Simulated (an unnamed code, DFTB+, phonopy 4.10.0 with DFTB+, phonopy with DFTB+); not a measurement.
The system is LiPd, space group Pm-3m.

Symmetry: Pm-3m, No. 221, cubic system. The conventional cell has a = 2.894 Å, b = 2.894 Å, c = 2.894 Å, α = 90.00°, β = 90.00°, γ = 90.00°. Nearest to Li lie 8 Pd at 2.51 Å. Nearest to Pd lie 8 Li at 2.51 Å. Farther neighbours are not listed.

```xyz
2
Lattice="2.8936 0.0000 0.0000 0.0000 2.8936 0.0000 0.0000 0.0000 2.8936" Properties=species:S:1:pos:R:3 pbc="T T T"
Li    0.0000    0.0000    0.0000
Pd    1.4468    1.4468    1.4468
```

Computed with phonopy 4.10.0 with DFTB+ 25.1: GFN1-xTB tight binding, periodic. Run with 4×4×4 k-mesh, 3×3×3 supercell, displacement 0.02 Å, n displaced cells 2, force model GFN1-xTB.

Phonopy, no LO-TO term.

Q: Give the phonon branches at this level of theory.

With 2 atoms in the cell there are 6 branches, three of them acoustic and zero at Γ. The masses differ by a factor of 15.3 (Pd against Li): the 3 top branches, three for each Li, split off, and on this path no mode lies between 164 and 448 cm⁻¹. On this path the spectrum ends at 497 cm⁻¹ (at M). No branch goes imaginary on this path.

Phonopy, no LO-TO term. Phonon branches along the path, in cm⁻¹:

| point | branch 1 | branch 2 | branch 3 | branch 4 | branch 5 | branch 6 |
| --- | --- | --- | --- | --- | --- | --- |
| Γ | 0 | 0 | 0 | 467 | 467 | 467 |
| halfway | 81 | 81 | 119 | 459 | 459 | 478 |
| X | 116 | 116 | 159 | 450 | 450 | 492 |
| halfway | 106 | 115 | 127 | 449 | 475 | 494 |
| M | 95 | 95 | 115 | 448 | 497 | 497 |
| halfway | 81 | 100 | 138 | 454 | 470 | 482 |
| Γ | 0 | 0 | 0 | 467 | 467 | 467 |
| halfway | 115 | 115 | 124 | 472 | 472 | 473 |
| R | 164 | 164 | 164 | 478 | 478 | 478 |
| halfway | 106 | 130 | 142 | 463 | 476 | 491 |
| X | 116 | 116 | 159 | 450 | 450 | 492 |
| jump to R | 164 | 164 | 164 | 478 | 478 | 478 |
| halfway | 133 | 133 | 141 | 463 | 488 | 488 |
| M | 95 | 95 | 115 | 448 | 497 | 497 |

The phonon branches as a text plot (rows in cm⁻¹):

```
    487 |   ******************           ************************
    466 |*****    **        ***************     *******    ****
    445 |     ***************                          ***     **
    425 |
    404 |
    383 |
    362 |
    342 |
    321 |
    300 |
    280 |
    259 |
    238 |
    217 |
    197 |
    176 |
    155 |     *****                        *********   ******
    135 |    *     *       ***        ******     ******     ***
    114 |   * *************** *      *  ***        **  ***    ***
     93 |  * *       ********* *      **             **        **
     72 |   *                ** *   **
     52 | **                  **   **
     31 |**                     ** *
     10 |*                       **
         Γ      X      M          Γ            R        X|R     M
```

Measured cost: 3.5 min on 2 threads of AMD EPYC 7R43 (Zen 3), shared host (DFTB+, forces on displaced supercells, GFN1-xTB, LiPd, 2 atoms in the unit cell, k-mesh 4×4×4, supercell 3×3×3).

[Host names and launcher messages were left out of these logs when they were recorded.]

[Logs are printed without paths, hosts, clocks, repeated set-up lines and the standing remarks that a program may print on its own settings, such as how far it seeks lower states.]

[Hosts, paths, dates, database ids (printed as entryN), source tags and the programs' standing remarks are cut or masked in the printed files.]
